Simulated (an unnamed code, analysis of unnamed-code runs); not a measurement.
# Hf_Al in Al2O3 (R-3c), charge 0

One charge state (0) of a substitutional impurity in Al2O3 (R-3c), run in a cell of 80 host atoms with 1 Al taken out and 1 Hf put in.

Main program and level: unnamed code; plane-wave PAW DFT, PBE; relaxation and single points of a defect supercell.

### 1. Set-up

The cell holds 80 atoms: 31 Al, 1 Hf and 48 O. Cell: a = 10.361 Å, b = 10.361 Å, c = 10.361 Å, α = 55.3°, β = 55.3°, γ = 55.3°. It derives from Al2O3 (space group R-3c). Nearest the centre at fractional (0.426, 0.426, 0.426): Hf2 at 0.00 Å, O49 at 1.87 Å, O26 at 1.87 Å, O20 at 1.87 Å, O18 at 1.99 Å, O25 at 1.99 Å, O47 at 1.99 Å, Al1 at 2.68 Å.

Screening for the image-charge correction: ε∞ = (3.29, 3.29, 3.26), ε0 = (9.66, 9.66, 11.75), from a response run on this crystal (DFPT, PBEsol) at that run's own cell.

The cell's shortest repeat is 9.6 Å.

Spin is on, and the cell's moment is fixed at 1 μB.

### 2. Relaxing the atoms, PBE

Each atom starts 0.05 Å or so off its site in a random direction: a symmetric start keeps its symmetry, and would miss off-centre moves and Jahn–Teller distortions. Forces are taken at the zone centre alone. The electron count is odd, so at least one spin is unpaired; this run locks the moment at 1 μB.

q0_M1.relax_smeared/input.yaml reads:

```yaml
crystal:
  lattice:
    - [4.80788353, 2.77583285, 8.7484142]
    - [-4.80788353, 2.77583285, 8.7484142]
    - [0.0, -5.5516657, 8.7484142]
  atoms:
    - { symbol: Al, position: [0.32394385, 0.32394385, 0.32394385] }
    - { symbol: Hf, position: [0.42605615, 0.42605615, 0.42605615] }
    - { symbol: Al, position: [0.07394385, 0.07394385, 0.07394385] }
    - { symbol: Al, position: [0.17605615, 0.17605615, 0.17605615] }
    - { symbol: O, position: [0.22192543, 0.02807457, 0.375] }
    - { symbol: O, position: [0.47192543, 0.125, 0.27807457] }
    - { symbol: O, position: [0.02807457, 0.375, 0.22192543] }
    - { symbol: O, position: [0.375, 0.22192543, 0.02807457] }
    - { symbol: O, position: [0.125, 0.27807457, 0.47192543] }
    - { symbol: O, position: [0.27807457, 0.47192543, 0.125] }
    - { symbol: Al, position: [0.32394385, 0.32394385, 0.82394385] }
    - { symbol: Al, position: [0.42605615, 0.42605615, 0.92605615] }
    - { symbol: Al, position: [0.07394385, 0.07394385, 0.57394385] }
    - { symbol: Al, position: [0.17605615, 0.17605615, 0.67605615] }
    - { symbol: O, position: [0.22192543, 0.02807457, 0.875] }
    - { symbol: O, position: [0.47192543, 0.125, 0.77807457] }
    - { symbol: O, position: [0.02807457, 0.375, 0.72192543] }
    - { symbol: O, position: [0.375, 0.22192543, 0.52807457] }
    - { symbol: O, position: [0.125, 0.27807457, 0.97192543] }
    - { symbol: O, position: [0.27807457, 0.47192543, 0.625] }
    - { symbol: Al, position: [0.32394385, 0.82394385, 0.32394385] }
    - { symbol: Al, position: [0.42605615, 0.92605615, 0.42605615] }
    - { symbol: Al, position: [0.07394385, 0.57394385, 0.07394385] }
    - { symbol: Al, position: [0.17605615, 0.67605615, 0.17605615] }
    - { symbol: O, position: [0.22192543, 0.52807457, 0.375] }
    - { symbol: O, position: [0.47192543, 0.625, 0.27807457] }
    - { symbol: O, position: [0.02807457, 0.875, 0.22192543] }
    - { symbol: O, position: [0.375, 0.72192543, 0.02807457] }
    - { symbol: O, position: [0.125, 0.77807457, 0.47192543] }
    - { symbol: O, position: [0.27807457, 0.97192543, 0.125] }
    - { symbol: Al, position: [0.32394385, 0.82394385, 0.82394385] }
    - { symbol: Al, position: [0.42605615, 0.92605615, 0.92605615] }
    - { symbol: Al, position: [0.07394385, 0.57394385, 0.57394385] }
    - { symbol: Al, position: [0.17605615, 0.67605615, 0.67605615] }
    - { symbol: O, position: [0.22192543, 0.52807457, 0.875] }
    - { symbol: O, position: [0.47192543, 0.625, 0.77807457] }
    - { symbol: O, position: [0.02807457, 0.875, 0.72192543] }
    - { symbol: O, position: [0.375, 0.72192543, 0.52807457] }
    - { symbol: O, position: [0.125, 0.77807457, 0.97192543] }
    - { symbol: O, position: [0.27807457, 0.97192543, 0.625] }
    - { symbol: Al, position: [0.82394385, 0.32394385, 0.32394385] }
    - { symbol: Al, position: [0.92605615, 0.42605615, 0.42605615] }
    - { symbol: Al, position: [0.57394385, 0.07394385, 0.07394385] }
    - { symbol: Al, position: [0.67605615, 0.17605615, 0.17605615] }
    - { symbol: O, position: [0.72192543, 0.02807457, 0.375] }
    - { symbol: O, position: [0.97192543, 0.125, 0.27807457] }
    - { symbol: O, position: [0.52807457, 0.375, 0.22192543] }
    - { symbol: O, position: [0.875, 0.22192543, 0.02807457] }
    - { symbol: O, position: [0.625, 0.27807457, 0.47192543] }
    - { symbol: O, position: [0.77807457, 0.47192543, 0.125] }
    - { symbol: Al, position: [0.82394385, 0.32394385, 0.82394385] }
    - { symbol: Al, position: [0.92605615, 0.42605615, 0.92605615] }
    - { symbol: Al, position: [0.57394385, 0.07394385, 0.57394385] }
    - { symbol: Al, position: [0.67605615, 0.17605615, 0.67605615] }
    - { symbol: O, position: [0.72192543, 0.02807457, 0.875] }
    - { symbol: O, position: [0.97192543, 0.125, 0.77807457] }
    - { symbol: O, position: [0.52807457, 0.375, 0.72192543] }
    - { symbol: O, position: [0.875, 0.22192543, 0.52807457] }
    - { symbol: O, position: [0.625, 0.27807457, 0.97192543] }
    - { symbol: O, position: [0.77807457, 0.47192543, 0.625] }
    - { symbol: Al, position: [0.82394385, 0.82394385, 0.32394385] }
    - { symbol: Al, position: [0.92605615, 0.92605615, 0.42605615] }
    - { symbol: Al, position: [0.57394385, 0.57394385, 0.07394385] }
    - { symbol: Al, position: [0.67605615, 0.67605615, 0.17605615] }
    - { symbol: O, position: [0.72192543, 0.52807457, 0.375] }
    - { symbol: O, position: [0.97192543, 0.625, 0.27807457] }
    - { symbol: O, position: [0.52807457, 0.875, 0.22192543] }
    - { symbol: O, position: [0.875, 0.72192543, 0.02807457] }
    - { symbol: O, position: [0.625, 0.77807457, 0.47192543] }
    - { symbol: O, position: [0.77807457, 0.97192543, 0.125] }
    - { symbol: Al, position: [0.82394385, 0.82394385, 0.82394385] }
    - { symbol: Al, position: [0.92605615, 0.92605615, 0.92605615] }
    - { symbol: Al, position: [0.57394385, 0.57394385, 0.57394385] }
    - { symbol: Al, position: [0.67605615, 0.67605615, 0.67605615] }
    - { symbol: O, position: [0.72192543, 0.52807457, 0.875] }
    - { symbol: O, position: [0.97192543, 0.625, 0.77807457] }
    - { symbol: O, position: [0.52807457, 0.875, 0.72192543] }
    - { symbol: O, position: [0.875, 0.72192543, 0.52807457] }
    - { symbol: O, position: [0.625, 0.77807457, 0.97192543] }
    - { symbol: O, position: [0.77807457, 0.97192543, 0.625] }
  host:
    repeats: [2, 2, 2]
    atoms:
      - { symbol: Al, position: [0.64788771, 0.64788771, 0.64788771] }
      - { symbol: Al, position: [0.85211229, 0.85211229, 0.85211229] }
      # ... 8 more atoms of the perfect host
basis:
  ecutwfc: 420
  xc_grid: 2
hamiltonian:
  xc: pbe
  pseudopotentials: { kind: paw, paw: { folder: soft_1 } }
kpoints:
  mp_grid: { grid: [1, 1, 1] }
magnetization:
  spin_polarized: true
  initial_magnetization: 1
  spin_locking: { lock_magnetization: hard }
scf:
  occupations: { method: fermi_dirac, width: 0.01 }
  max_iter: 100
output:
  forces: true
  charged_corrections:
    epsilon: [3.29, 3.29, 3.26]
    static_epsilon: [9.66, 9.66, 11.75]
    defect_position: [0.426056, 0.426056, 0.426056]
relax:
  f_tol: 0.01
  max_steps: 80
  random_displacement: { amplitude: 0.05, seed: 2021 }
checkpoint:
  write: "../q0_M1.relax_smeared.run"
  compress: false
  write_wavefunctions: true
  write_every: 100000
```

The run is started by

```
dft run input.yaml --threads 4 --pin off --max-ram 7536MiB --backend cpu --events-out ev --progress --plain --runs-dir out
```

Numbers of over 12 decimals in the logs are rounded to 6 here.

The program printed:

```text
[... repeated set-up lines and file paths are left out, and long positions are rounded to six places ...]
Engine: dft, aarch64-unknown-linux-gnu
Pseudopotentials: kind: paw
Pseudopotential: Al, paw, valence charge 3, recommended cutoff 420 eV (normal), soft_1/Al.paw
Pseudopotential: Hf, paw, valence charge 26, recommended cutoff 420 eV (normal), soft_1/Hf.paw
Pseudopotential: O, paw, valence charge 6, recommended cutoff 420 eV (normal), soft_1/O.paw
Functional definition: PBE
  parameter kappa = 0.804
  parameter beta = 0.066725
  exchange = pbe_x(kappa = kappa, mu = beta*pi^2/3)
  correlation = pbe_c(beta = beta)
Crystal: 80 atoms, lattice volume = 700.532 Å³
Basis set: ecut = 420 eV, 13721 PW (Γ), exchange–correlation on 144×144×144 points (8 copies of the dense FFT grid, shifted against one another)
Bands: 284, of which v1, the nominal top of the filled ones, is band 204 counted from 1 (203 counted from 0)
Symmetry: 1 space group operations
k-points: 1
Non-local potential: Al, projectors of the file, l = 0: 2, l = 1: 2, l = 2: 1
Non-local potential: Hf, projectors of the file, l = 0: 3, l = 1: 2, l = 2: 2, l = 3: 3
Non-local potential: O, projectors of the file, l = 0: 2, l = 1: 2, l = 2: 1
PAW form: soft (Blöchl's): semilocal exchange-correlation on the pseudo side does not see the compensation charge
PAW one-centre angular grid: Al, 110 points (default); XC on 64 Gauss nodes
PAW one-centre angular grid: Hf, 590 points (default); XC on 64 Gauss nodes
PAW one-centre angular grid: O, 110 points (default); XC on 64 Gauss nodes
Initial density: superposition of atomic densities (chi_scale 0.1, normalization cell, long waves kept (reshape's long-wave potential 0.74 eV rms))
Starting moments: Σ|m| = 1 μB on 80 of 80 sites
Initial wavefunctions: pseudopotential atomic-orbital guess
Functional: x = pbe(κ = 0.804, μ = 0.219515), c = pbe(β = 0.066725)
SCF iter   1: F=—  HF=-59529.741966 eV  |F-HF|=—  |Δ(HF+E_count)|=         —  Δρ=6.32e-2 (↑6.32e-2 ↓6.24e-2)  dr2=3.41e2  dr2_m=4.89e-2  M=1.000 μB ∫|m|=1.263 μB  β_m=0.30  ethr=3.10e-3  ⟨swp⟩=6.0  Hψ=2538  notcnv=0  defer=108
preconditioner: auto → Resta (q_TF=auto, 2.492 Å⁻¹)  ε∞=3.9  [insulator: Δε(μ)=0.036 eV  Ē_g=16.250 eV  σ=0.010 eV  W_gap=0.71  n_scr=174 (ndim 8)  ℏωp=27.5 eV  f_vac=0.000  D(μ)=57.57/eV (n_scr^D=682)  ε∞_Penn≈3.9]
spin=Collinear: Resta preconditioning applied to the charge; magnetization (m = ρ↑ − ρ↓) channel mixes plain (no charge-response kernel on spin).
SCF iter   2: F=—  HF=-59608.549616 eV  |F-HF|=—  |Δ(HF+E_count)|=    7.88e1  Δρ=3.28e-2 (↑3.28e-2 ↓3.19e-2)  dr2=4.15e1  dr2_m=1.07e-1  M=1.000 μB ∫|m|=1.031 μB  β_m=0.37  ethr=3.10e-3  ⟨swp⟩=3.0  Hψ=1406  notcnv=0  defer=140
SCF iter   3: F=—  HF=-59695.020443 eV  |F-HF|=—  |Δ(HF+E_count)|=    8.65e1  Δρ=1.86e-2 (↑1.77e-2 ↓1.86e-2)  dr2=9.46e0  dr2_m=6.67e-3  M=1.000 μB ∫|m|=1.006 μB  β_m=0.48  ethr=3.10e-3  ⟨swp⟩=3.0  Hψ=1032  notcnv=0  defer=145
SCF iter   4: F=—  HF=-59732.408261 eV  |F-HF|=—  |Δ(HF+E_count)|=    3.74e1  Δρ=8.85e-3 (↑8.85e-3 ↓8.47e-3)  dr2=1.63e0  dr2_m=1.92e-2  M=1.000 μB ∫|m|=1.036 μB  β_m=0.63  ethr=2.32e-3  ⟨swp⟩=2.5  Hψ=1034  notcnv=0  defer=148
SCF iter   5: F=—  HF=-59735.056946 eV  |F-HF|=—  |Δ(HF+E_count)|=    2.65e0  Δρ=2.60e-3 (↑2.37e-3 ↓2.60e-3)  dr2=3.11e-1  dr2_m=5.07e-4  M=1.000 μB ∫|m|=1.031 μB  β_m=0.64  ethr=4.01e-4  ⟨swp⟩=2.5  Hψ=1034  notcnv=0  defer=148
SCF iter   6: F=—  HF=-59734.986520 eV  |F-HF|=—  |Δ(HF+E_count)|=   7.04e-2  Δρ=1.22e-3 (↑7.54e-4 ↓1.22e-3)  dr2=6.67e-2  dr2_m=1.01e-3  M=1.000 μB ∫|m|=1.036 μB  β_m=0.67  ethr=7.64e-5  ⟨swp⟩=3.0  Hψ=1000  notcnv=0  defer=148
SCF iter   7: F=—  HF=-59735.009168 eV  |F-HF|=—  |Δ(HF+E_count)|=         —  Δρ=6.33e-4 (↑3.56e-4 ↓6.33e-4)  dr2=1.66e-2  dr2_m=3.26e-4  M=1.000 μB ∫|m|=1.033 μB  β_m=0.67  ethr=1.64e-5  ⟨swp⟩=3.0  Hψ=1000  notcnv=0  defer=148
Mixer restart at iter 7: flushing history
SCF iter   8: F=—  HF=-59735.007450 eV  |F-HF|=—  |Δ(HF+E_count)|=   1.72e-3  Δρ=3.28e-4 (↑3.22e-4 ↓3.28e-4)  dr2=2.25e-3  dr2_m=1.04e-4  M=1.000 μB ∫|m|=1.033 μB  β_m=0.74  ethr=4.09e-6  ⟨swp⟩=3.0  Hψ=1000  notcnv=0  defer=148
SCF iter   9: F=—  HF=-59735.008325 eV  |F-HF|=—  |Δ(HF+E_count)|=   8.75e-4  Δρ=1.21e-4 (↑1.21e-4 ↓1.11e-4)  dr2=3.50e-4  dr2_m=1.94e-5  M=1.000 μB ∫|m|=1.033 μB  β_m=0.66  ethr=5.53e-7  ⟨swp⟩=3.0  Hψ=992  notcnv=0  defer=148
SCF iter  10: F=—  HF=-59735.008078 eV  |F-HF|=—  |Δ(HF+E_count)|=   2.47e-4  Δρ=8.35e-5 (↑8.35e-5 ↓6.17e-5)  dr2=1.77e-4  dr2_m=6.72e-6  M=1.000 μB ∫|m|=1.033 μB  β_m=0.76  ethr=8.61e-8  ⟨swp⟩=3.0  Hψ=996  notcnv=0  defer=148
SCF iter  11: F=—  HF=-59735.008088 eV  |F-HF|=—  |Δ(HF+E_count)|=   1.02e-5  Δρ=3.09e-5 (↑3.09e-5 ↓3.02e-5)  dr2=1.94e-5  dr2_m=3.05e-7  M=1.000 μB ∫|m|=1.033 μB  β_m=0.73  ethr=4.35e-8  ⟨swp⟩=2.0  Hψ=959  notcnv=0  defer=148
SCF iter  12: F=—  HF=-59735.008096 eV  |F-HF|=—  |Δ(HF+E_count)|=   7.50e-6  Δρ=8.16e-6 (↑8.16e-6 ↓7.05e-6)  dr2=2.04e-6  dr2_m=2.47e-8  M=1.000 μB ∫|m|=1.033 μB  β_m=0.87  ethr=4.76e-9  ⟨swp⟩=2.0  Hψ=975  notcnv=0  defer=148
SCF iter  13: F=-59735.008097 eV  HF=-59735.008097 eV  |F-HF|=8.98e-8  |Δ(HF+E_count)|=   1.39e-6  Δρ=2.95e-6 (↑2.95e-6 ↓1.80e-6)  dr2=2.93e-7  dr2_m=5.47e-9  M=1.000 μB ∫|m|=1.033 μB  ethr=5.01e-10  ⟨swp⟩=2.0  Hψ=1839  notcnv=0
SCF 1 converged in 13 iterations: F = -59735.008097 eV  dr2 = 2.93e-7
  greatest PAW one-centre occupation: 0.999 electrons in one spin orbital (limit 2), on the Hf atom at site 1 (counted from 0), in its partial waves of l = 0
relax step   1: F+E_penalty+E_count = -59735.00809705 eV  Δ(F+E_penalty+E_count) = +0.000e0 eV  max|allowed force component| = 4.282e0 eV/Å  Δτ_max = 0.0000 Å  (13 SCF iters, dr2 threshold 2.50e-6 eV, accepted)
[... the SCF cycles and remarks between the steps are left out from here to the last step ...]
relax step   2: F+E_penalty+E_count = -59737.36445928 eV  Δ(F+E_penalty+E_count) = -2.356e0 eV  max|allowed force component| = 1.327e0 eV/Å  Δτ_max = 0.1294 Å  (10 SCF iters, dr2 threshold 1.00e-4 eV, accepted)
relax step   3: F+E_penalty+E_count = -59738.30794918 eV  Δ(F+E_penalty+E_count) = -9.435e-1 eV  max|allowed force component| = 4.667e-1 eV/Å  Δτ_max = 0.1020 Å  (7 SCF iters, dr2 threshold 1.00e-4 eV, accepted)
relax step   4: F+E_penalty+E_count = -59738.33953808 eV  Δ(F+E_penalty+E_count) = -3.159e-2 eV  max|allowed force component| = 2.530e-1 eV/Å  Δτ_max = 0.0476 Å  (8 SCF iters, dr2 threshold 2.09e-5 eV, accepted)
relax step   5: F+E_penalty+E_count = -59738.34419261 eV  Δ(F+E_penalty+E_count) = -4.655e-3 eV  max|allowed force component| = 3.184e-2 eV/Å  Δτ_max = 0.0122 Å  (6 SCF iters, dr2 threshold 7.93e-6 eV, accepted)
relax step   6: F+E_penalty+E_count = -59738.34438598 eV  Δ(F+E_penalty+E_count) = -1.934e-4 eV  max|allowed force component| = 1.363e-2 eV/Å  Δτ_max = 0.0045 Å  (8 SCF iters, accepted)
SCF iter   1: F=—  HF=-59738.343949 eV  |F-HF|=—  |Δ(HF+E_count)|=         —  Δρ=5.43e-5 (↑5.31e-5 ↓5.43e-5)  dr2=9.08e-5  dr2_m=6.39e-7  M=1.000 μB ∫|m|=1.056 μB  β_m=0.65  ethr=9.54e-8  ⟨swp⟩=4.0  Hψ=1340  notcnv=0  defer=152
SCF iter   2: F=—  HF=-59738.344465 eV  |F-HF|=—  |Δ(HF+E_count)|=   5.16e-4  Δρ=1.60e-5 (↑1.60e-5 ↓1.50e-5)  dr2=8.42e-6  dr2_m=8.99e-8  M=1.000 μB ∫|m|=1.056 μB  β_m=0.54  ethr=2.23e-8  ⟨swp⟩=2.0  Hψ=1068  notcnv=0  defer=152
SCF iter   3: F=—  HF=-59738.344465 eV  |F-HF|=—  |Δ(HF+E_count)|=   1.32e-7  Δρ=9.26e-6 (↑9.26e-6 ↓8.52e-6)  dr2=1.97e-6  dr2_m=2.21e-8  M=1.000 μB ∫|m|=1.056 μB  β_m=0.77  ethr=2.07e-9  ⟨swp⟩=2.5  Hψ=975  notcnv=0  defer=152
SCF iter   4: F=—  HF=-59738.344466 eV  |F-HF|=—  |Δ(HF+E_count)|=   1.39e-7  Δρ=2.07e-6 (↑2.07e-6 ↓2.06e-6)  dr2=8.37e-8  dr2_m=2.48e-10  M=1.000 μB ∫|m|=1.056 μB  β_m=0.74  ethr=4.84e-10  ⟨swp⟩=2.0  Hψ=975  notcnv=0  defer=152
SCF iter   5: F=-59738.344466 eV  HF=-59738.344466 eV  |F-HF|=1.34e-9  |Δ(HF+E_count)|=   1.58e-8  Δρ=7.40e-7 (↑7.40e-7 ↓7.23e-7)  dr2=1.03e-8  dr2_m=1.30e-10  M=1.000 μB ∫|m|=1.056 μB  ethr=2.06e-11  ⟨swp⟩=2.0  Hψ=1523  notcnv=0
SCF 7 converged in 5 iterations: F = -59738.344466 eV  dr2 = 1.03e-8
relax step   7: F+E_penalty+E_count = -59738.34446557 eV  Δ(F+E_penalty+E_count) = -7.959e-5 eV  max|allowed force component| = 2.800e-3 eV/Å  Δτ_max = 0.0009 Å  (5 SCF iters, accepted)
NSCF: frozen V_eff on 1 k-points
the band table was solved once a step of the walk had ended and its energy, with any forces and stress, was formed, with the checks that follow a solve (2625 applications of the Hamiltonian). They found nothing against the state; [...]
SCF converged after 5 iterations
Magnetization: 1.0000 μB (204.0000 up, 203.0000 down)
Absolute magnetization: 1.0621 μB (∫|ρ↑−ρ↓|, with the PAW one-centre terms)
Spin contamination: 0.0015 ħ² per cell (⟨S²⟩ above its minimum at these occupations)
Per-site moments (μB) at R_I (Å): [(0.000889122, 0.772118), (0.159201, 0.828187), (0.00179578, 0.771210), [... 77 left out ...]
Free energy (F): -59738.344466 eV
Harris-Foulkes:  -59738.344466 eV  (|F-HF|=1.34e-9)
Internal energy: -59738.344466 eV  (E = F + TS)
E sigma→0 (E₀):  -59738.344466 eV
Fermi energy:    13.469665 (↑ 13.560289, ↓ 10.705831) eV
--- Per-component energies (eV) ---
  E_band       = 345.276944
  E_kinetic    = 9494.829193
  E_local      = -25520.505151  (includes V_loc(G=0)·N_el)
  E_nonlocal   = 2859.753256
  E_hartree    = 10734.067884
  E_xc         = -4960.262713
  E_vxc        = -5665.963904  (∫ρ·V_xc dr)
  E_paw        = -30091.787668  (= ΣΔE_a)
  E_vpaw       = -2291.008569  (= ΣTr[D̂ρ^β])
  E_aug_tail   = 0.038097  (compensation charges beyond the density's cutoff)
  E_ewald      = -22254.477363
  E_smearing   = -0.000000  (= −TS)
  E_closure    = 0.000000  (closes the sum)
  Σ components = -59738.344466   (vs F -59738.344466, Δ=0.00e0)
--- Forces (eV/Å), atoms counted from 1 ---
  atom   1  Al     0.00005522     0.00004657     0.00279718
  atom   2  Hf    -0.00003253    -0.00020357    -0.00183195
  [... 15 atoms left out ...]
  atom  18  O      0.00038456    -0.00043862    -0.00066926
  [... 1 atom left out ...]
  atom  20  O     -0.00023860    -0.00009883     0.00033737
  [... 4 atoms left out ...]
  atom  25  O     -0.00066104    -0.00011812    -0.00048376
  atom  26  O     -0.00022324     0.00016974     0.00036541
  [... 6 atoms left out ...]
  atom  33  Al     0.00098963     0.00021107    -0.00071349
  [... 13 atoms left out ...]
  atom  47  O      0.00014320     0.00056569    -0.00062244
  [... 1 atom left out ...]
  atom  49  O      0.00038149     0.00001256     0.00042255
  [... 13 atoms left out ...]
  atom  63  Al    -0.00020140    -0.00082736    -0.00080978
  [... 17 atoms left out ...]
  max |Σ_I F_I| component: 2.22e-4 eV/Å
--- Band table (eV) ---
  k-point 0 ↑: bands = ["-51.3980", "-20.5042", "-20.5042", "-20.1984", [... 276 left out ...] "20.5352", "20.6220", "20.6234", "20.6234"]
  k-point 0 ↓: bands = ["-51.2342", "-20.3637", "-20.3637", "-19.7842", [... 276 left out ...] "20.5578", "20.6495", "20.6495", "20.6911"]
--- Relaxed structure (7 steps of the walk, 7 accepted, 0 SCFs on fresh bases) ---
  F+E_penalty+E_count = -59738.34446557 eV   max|allowed force component| = 2.800e-3 eV/Å
  atoms:
    - { symbol: Al, position: [0.324926, 0.323623, 0.325099] }
    - { symbol: Hf, position: [0.433635, 0.432332, 0.433806] }
    [... 15 atoms left out ...]
    - { symbol: O, position: [0.378608, 0.209706, 0.532812] }
    [... 1 atom left out ...]
    - { symbol: O, position: [0.255886, 0.470061, 0.649625] }
    [... 4 atoms left out ...]
    - { symbol: O, position: [0.211009, 0.531334, 0.378781] }
    - { symbol: O, position: [0.471366, 0.648149, 0.256058] }
    [... 6 atoms left out ...]
    - { symbol: Al, position: [0.062422, 0.575620, 0.579716] }
    [... 13 atoms left out ...]
    - { symbol: O, position: [0.532639, 0.377305, 0.211182] }
    [... 1 atom left out ...]
    - { symbol: O, position: [0.649451, 0.254583, 0.471538] }
    [... 13 atoms left out ...]
    - { symbol: Al, position: [0.576923, 0.578240, 0.062596] }
    [... 17 atoms left out ...]
```

The job ended after 1.7 min (4 threads of Arm Neoverse V1, shared host; peak memory 1.6 GiB; 6.5 min of CPU time).

Step by step:

```
step  energy less that of the first step (eV)  largest force component (eV/Å)
   1                                   0.0000                          4.2821
   2                                  -2.3564                          1.3266
   3                                  -3.2999                          0.4667
   4                                  -3.3314                          0.2530
   5                                  -3.3361                          0.0318
   6                                  -3.3363                          0.0136
   7                                  -3.3364                          0.0028
```

The atoms that moved most (Å, from the sites as typed, ahead of the random displacement, the mean shift of all atoms taken out):

```
atom      dx      dy      dz  length
 O26  -0.120   0.190   0.008   0.225
 O20  -0.104  -0.199   0.008   0.225
 O49   0.224   0.009   0.008   0.225
 Hf2   0.000   0.000   0.192   0.192
Al53   0.082  -0.033  -0.033   0.095
Al33  -0.070  -0.055  -0.033   0.095
Al63  -0.013   0.088  -0.033   0.095
 O25  -0.074  -0.038  -0.031   0.089
```

The largest force component ends at 0.0028 eV/Å, within the tolerance of 0.01 eV/Å. The energy fell by 3.34 eV, counted from the randomly displaced start.

Neighbours of Hf2 at the end:

```
atom  distance (Å)
 O49         2.008
 O26         2.008
 O20         2.008
 O47         2.199
 O18         2.199
 O25         2.199
 Al1         2.853
Al63         2.952
Al33         2.952
Al53         2.952
```

(Continued in part 2 of 2.)

[Logs are printed without paths, hosts, clocks, repeated set-up lines and the standing remarks that a program may print on its own settings, such as how far it seeks lower states.]

[Hosts, paths, dates, database ids (printed as entryN), source tags and the programs' standing remarks are cut or masked in the printed files.]

[A defect's name tells the site on which it was built; relaxed atoms can leave that site.]

[For some hosts the program warned that the k-mesh of the response run may be too coarse for force constants and the static dielectric constant; such warnings are not shown here.]
